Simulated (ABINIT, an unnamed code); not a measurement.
# MgO (P6_3mc): one start, several treatments of the self-energy

Wanted: the gap of MgO (P6_3mc) under several approximations, with cost.

Calculated with ABINIT 10.8.3; PBEsol and many-body steps on it, plane waves.

This is a report of a sequence of runs, with most program output left out.

### 1. The structure

It takes space group P6_3mc (No. 186, hexagonal). The conventional cell has a = 3.308 Å, b = 3.308 Å, c = 4.983 Å, α = 90.00°, β = 90.00°, γ = 120.00°. Nearest to Mg lie 4 O at 1.97 to 1.99 Å. Nearest to O lie 4 Mg at 1.97 to 1.99 Å. Farther neighbours and most contacts between anions are not listed.

The cell and positions are those that the Materials Project relaxed with its own functionals (PBE, PBE+U or r2SCAN), kept fixed. This is not the form that MgO usually takes at ambient conditions.

### 2. Empty states on the mesh, 3×3×2 mesh, 164 bands

This step: ABINIT 10.8.3; DFT, PBEsol, plane waves, norm-conserving pseudopotentials.

The sums over transitions need many empty states on a uniform mesh; this step solves for them.

run.abi

```
acell 3*1.0 Angstrom
rprim 
  3.307786986490 0.000000000027 0.000000000000
  -1.653893493269 2.864627560595 0.000000000000
  0.000000000000 0.000000000000 4.982881670000
ntypat 2
znucl 12 8
natom 4
typat 1 1 2 2
xred 
  0.333333333333 0.666666666667 0.002159740000
  0.666666666667 0.333333333333 0.502159740000
  0.333333333333 0.666666666667 0.402440260000
  0.666666666667 0.333333333333 0.902440260000
pp_dirpath "pseudos"
pseudos "Mg.upf, O.upf"
ecut 38
ngkpt 3 3 2
nshiftk 1
shiftk 0 0 0
kptopt 1
chksymbreak 0
irdden 1
istwfk *1
nband 164
prtvol 0
optdriver 6
gwr_task "HDIAGO"
paral_kgb 0
occopt 1
indata_prefix "in"
outdata_prefix "out"
tmpdata_prefix "tmp"
```

On the command line:

```sh
$ OMP_NUM_THREADS=1 mpirun -n 4 abinit run.abi > log
```

It took 62 s on 4 MPI ranks of Arm Neoverse V1, shared host; peak memory 3 GiB; 4.1 min of CPU time.

Numbers from this step:

```
gap                                                           : 3.365 eV
k of the valence top                                          : 0, 0, 0
k of the conduction bottom                                    : 0, 0, 0
least direct gap                                              : 3.365 eV
k points computed                                             : 6
lowest point of the top converged band, above the valence top : 109.8746 eV
```

On this mesh the gap is 3.365 eV.

The density comes from a self-consistent run that is not shown.

### 3. Screening, 3×3×2 mesh, 73 bands, screening to 141.5 eV

The RPA dielectric matrix is built and inverted for each q.

This step: RPA screening on PBEsol, plane waves, norm-conserving pseudopotentials.

run.abi, as its differences from that of step 2:

```diff
@@ -22,10 +22,11 @@
 chksymbreak 0
-irdden 1
 istwfk *1
-nband 164
-prtvol 0
-optdriver 6
-gwr_task "HDIAGO"
-paral_kgb 0
 occopt 1
+irdwfk 1
+optdriver 3
+nband 73
+ecuteps 5.2
+inclvkb 2
+awtr 1
+symchi 1
 indata_prefix "in"
```

Wall time 9 s (4 MPI ranks); peak memory 0.54 GiB; 36 s of CPU time.

Numbers from this step:

```yaml
eps_infinity_with_local_fields_on_this_mesh_along_the_program_s_q_direction: 3.151
the_same_without_local_fields: 3.392
plasma_frequency: 30.57 eV
plane_waves_in_the_screening_matrix: 183
```

Local fields lower ε∞ by 7 %. On a Γ-centred mesh this coarse the value itself is usually too large, while a short band sum pulls it down.

### 4. G0W0, Godby-Needs plasmon pole

The self-energy is evaluated for the states that the input lists, and the levels follow from it, in one-shot runs by the linearised quasiparticle equation.

This step: G0W0 on PBEsol, plane waves, norm-conserving pseudopotentials.

run.abi, as its differences from that of step 3:

```diff
@@ -25,8 +25,15 @@
 irdwfk 1
-optdriver 3
+optdriver 4
 nband 73
+gwcalctyp 0
+ecutsigx 38
+symsigma 1
+nkptgw 1
+kptgw 
+  0.0000000000 0.0000000000 0.0000000000
+bdgw 
+  14 18
 ecuteps 5.2
-inclvkb 2
-awtr 1
-symchi 1
+irdscr 1
+ppmodel 1
 indata_prefix "in"
```

Run time: 3.3 s. Hardware: 4 MPI ranks; peak memory 0.47 GiB.

Numbers from this step:

| Quantity | Value |
| --- | --- |
| G0W0 gap on the points computed | 5.313 eV |
| starting gap on the mesh | 3.365 eV |
| k of the valence top | 0, 0, 0 |
| k of the conduction bottom | 0, 0, 0 |
| Z at the valence top | 0.791 |
| Z at the conduction bottom | 0.852 |
| least direct G0W0 gap on the computed points | 5.313 eV |

The gap on the mesh goes from 3.36 eV to 5.31 eV, a correction of +1.95 eV.

### 5. G0W0, Hybertsen-Louie plasmon pole

run.abi, as its differences from that of step 4:

```diff
@@ -37,3 +37,3 @@
 irdscr 1
-ppmodel 1
+ppmodel 2
 indata_prefix "in"
```

Elapsed: 3.2 s, on 4 MPI ranks; peak memory 0.47 GiB; 13 s of CPU time.

Numbers from this step:

- G0W0 gap on the points computed: 5.698 eV
- starting gap on the mesh: 3.365 eV
- k of the valence top: 0, 0, 0
- k of the conduction bottom: 0, 0, 0
- Z at the valence top: 0.889
- Z at the conduction bottom: 0.905
- least direct G0W0 gap on the computed points: 5.698 eV

Against G0W0 in ABINIT (3×3×2 mesh, 73 bands, screening to 141.5 eV, Godby-Needs plasmon pole), the gap moves by +0.385 eV.

### 6. G0W0, von der Linden-Horsch plasmon pole

run.abi, as its differences from that of step 5:

```diff
@@ -37,3 +37,3 @@
 irdscr 1
-ppmodel 2
+ppmodel 3
 indata_prefix "in"
```

Elapsed: 2.8 s, on 4 MPI ranks; peak memory 0.13 GiB; 11 s of CPU time.

Numbers from this step:

* G0W0 gap on the points computed: 5.373 eV
* starting gap on the mesh: 3.365 eV
* k of the valence top: 0, 0, 0
* k of the conduction bottom: 0, 0, 0
* least direct G0W0 gap on the computed points: 5.373 eV

Against G0W0 in ABINIT (3×3×2 mesh, 73 bands, screening to 141.5 eV, Godby-Needs plasmon pole), the gap moves by +0.060 eV.

### 7. One-shot COHSEX

This step: one-shot COHSEX on PBEsol, plane waves, norm-conserving pseudopotentials.

run.abi, as its differences from that of step 6:

```diff
@@ -27,3 +27,3 @@
 nband 73
-gwcalctyp 0
+gwcalctyp 7
 ecutsigx 38
@@ -37,3 +37,2 @@
 irdscr 1
-ppmodel 3
 indata_prefix "in"
```

The job ended after 2.3 s (4 MPI ranks; peak memory 0.12 GiB).

This step gave:

| Property | Result |
| --- | --- |
| quasiparticle gap on the points computed | 6.999 eV |
| starting gap on the mesh | 3.365 eV |
| k of the valence top | 0, 0, 0 |
| k of the conduction bottom | 0, 0, 0 |
| least direct quasiparticle gap on the computed points | 6.999 eV |

Against G0W0 in ABINIT (3×3×2 mesh, 73 bands, screening to 141.5 eV, Godby-Needs plasmon pole), the gap moves by +1.686 eV.

### 8. One-shot Hartree-Fock

This step: one-shot Hartree-Fock on PBEsol, plane waves, norm-conserving pseudopotentials.

run.abi, as its differences from that of step 7:

```diff
@@ -26,4 +26,4 @@
 optdriver 4
-nband 73
-gwcalctyp 7
+nband 20
+gwcalctyp 5
 ecutsigx 38
@@ -35,4 +35,4 @@
   14 18
-ecuteps 5.2
-irdscr 1
+ixc_sigma 40
+fftgw 31
 indata_prefix "in"
```

Run time: 2.2 s. Hardware: 4 MPI ranks; peak memory 0.11 GiB.

Numbers from this step:

| Item | Value |
| --- | --- |
| quasiparticle gap on the points computed | 13.11 eV |
| starting gap on the mesh | 3.365 eV |
| k of the valence top | 0, 0, 0 |
| k of the conduction bottom | 0, 0, 0 |
| least direct quasiparticle gap on the computed points | 13.11 eV |

Against G0W0 in ABINIT (3×3×2 mesh, 73 bands, screening to 141.5 eV, Godby-Needs plasmon pole), the gap moves by +7.796 eV.

### 9. Screening, 3×3×2 mesh, 73 bands, screening to 141.5 eV

This step: RPA screening on PBEsol, plane waves, norm-conserving pseudopotentials.

run.abi, as its differences from that of step 8:

```diff
@@ -25,14 +25,14 @@
 irdwfk 1
-optdriver 4
-nband 20
-gwcalctyp 5
-ecutsigx 38
-symsigma 1
-nkptgw 1
-kptgw 
-  0.0000000000 0.0000000000 0.0000000000
-bdgw 
-  14 18
-ixc_sigma 40
-fftgw 31
+optdriver 3
+nband 73
+ecuteps 5.2
+inclvkb 2
+awtr 1
+symchi 1
+gwcalctyp 2
+nfreqre 16
+freqremax 40 eV
+nfreqim 8
+spmeth 1
+nomegasf 120
 indata_prefix "in"
```

Wall time 12 s (4 MPI ranks); peak memory 0.76 GiB.

This step gave:

```
ε∞ with local fields, on this mesh, along the program's q direction : 3.177
the same without local fields                                       : 3.42
plasma frequency                                                    : 30.57 eV
plane waves in the screening matrix                                 : 183
```

### 10. G0W0, contour deformation

This step: G0W0 on PBEsol, plane waves, norm-conserving pseudopotentials.

run.abi, as its differences from that of step 9:

```diff
@@ -25,14 +25,14 @@
 irdwfk 1
-optdriver 3
+optdriver 4
 nband 73
+gwcalctyp 2
+ecutsigx 38
+symsigma 1
+nkptgw 1
+kptgw 
+  0.0000000000 0.0000000000 0.0000000000
+bdgw 
+  14 18
 ecuteps 5.2
-inclvkb 2
-awtr 1
-symchi 1
-gwcalctyp 2
-nfreqre 16
-freqremax 40 eV
-nfreqim 8
-spmeth 1
-nomegasf 120
+irdscr 1
 indata_prefix "in"
```

It took 2.9 s on 4 MPI ranks; peak memory 0.2 GiB; 11 s of CPU time.

Numbers from this step:

```
G0W0 gap on the points computed              : 5.258 eV
starting gap on the mesh                     : 3.365 eV
k of the valence top                         : 0, 0, 0
k of the conduction bottom                   : 0, 0, 0
least direct G0W0 gap on the computed points : 5.258 eV
```

Against G0W0 in ABINIT (3×3×2 mesh, 73 bands, screening to 141.5 eV, Godby-Needs plasmon pole), the gap moves by −0.055 eV.

### 11. Side by side

Times are wall times on 4 MPI ranks of Arm Neoverse V1, shared host, good to a factor of about two. A run's time includes the screening step that it read.

```tsv
run	mesh	bands	screening cutoff (eV)	DFT gap (eV)	gap on the mesh (eV)	direct (eV)	ε∞ used	time
G0W0, Godby-Needs plasmon pole	3×3×2	73	141.5	3.365	5.313	5.313	3.15	12 s
G0W0, Hybertsen-Louie plasmon pole	3×3×2	73	141.5	3.365	5.698	5.698	3.15	12 s
G0W0, von der Linden-Horsch plasmon pole	3×3×2	73	141.5	3.365	5.373	5.373	3.15	12 s
one-shot COHSEX	3×3×2	73	141.5	3.365	6.999	6.999	3.15	11 s
one-shot Hartree-Fock	3×3×2	-	-	3.365	13.109	13.109	-	2.2 s
G0W0, contour deformation	3×3×2	73	141.5	3.365	5.258	5.258	3.18	15 s
```

### 12. What came out

```
G0W0, Godby-Needs plasmon pole           : 5.313 eV
G0W0, Hybertsen-Louie plasmon pole       : 5.698 eV
G0W0, von der Linden-Horsch plasmon pole : 5.373 eV
one-shot COHSEX                          : 6.999 eV
one-shot Hartree-Fock                    : 13.109 eV
G0W0, contour deformation                : 5.258 eV
known limits                             : not at the basis limit; coarse k mesh
```

G0W0, Hybertsen-Louie plasmon pole: +0.385 eV against G0W0, Godby-Needs plasmon pole. G0W0, von der Linden-Horsch plasmon pole: +0.060 eV against G0W0, Godby-Needs plasmon pole. One-shot COHSEX: +1.686 eV against G0W0, Godby-Needs plasmon pole. One-shot Hartree-Fock: +7.796 eV against G0W0, Godby-Needs plasmon pole. G0W0, contour deformation: −0.055 eV against G0W0, Godby-Needs plasmon pole. Bare exchange alone opens the gap to 13.11 eV; against G0W0, correlation takes back 7.80 eV. Static COHSEX lies above G0W0: it lacks the factor Z and overstates the Coulomb hole of the filled states. Bands and cutoff are finite, so the gap is not at the basis limit. The miss can reach some tenths of an eV and take either sign; the mesh is an error of its own. In the G0W0 runs levels were corrected at 1 k point alone, so a gap called «on the mesh» is the least over those, and an edge elsewhere would be missed. The 3×3×2 mesh is coarse for this cell, which bears on the long-range parts of exchange and screening.

[Paths, hosts, dates, memory and timing lines, banners, echoed tables and standing remarks are left out of the program output.]

[Logs are printed without paths, hosts, clocks, repeated set-up lines and the standing remarks that a program may print on its own settings, such as how far it seeks lower states.]

[Runs of the session that timed out or met a known fault of the program may be left out.]

[Hosts, paths, dates, database ids (printed as entryN), source tags and the programs' standing remarks are cut or masked in the printed files.]

[G0W0 gaps are taken among the corrected bands and points alone; a level outside them can change the order at an edge.]

[Where the unnamed code stands beside ABINIT at settings called matched, ABINIT's density can come from a denser mesh and the files from another edition; pairs whose starting gaps differed by over 0.03 eV were left out, so agreement reads better than it is.]
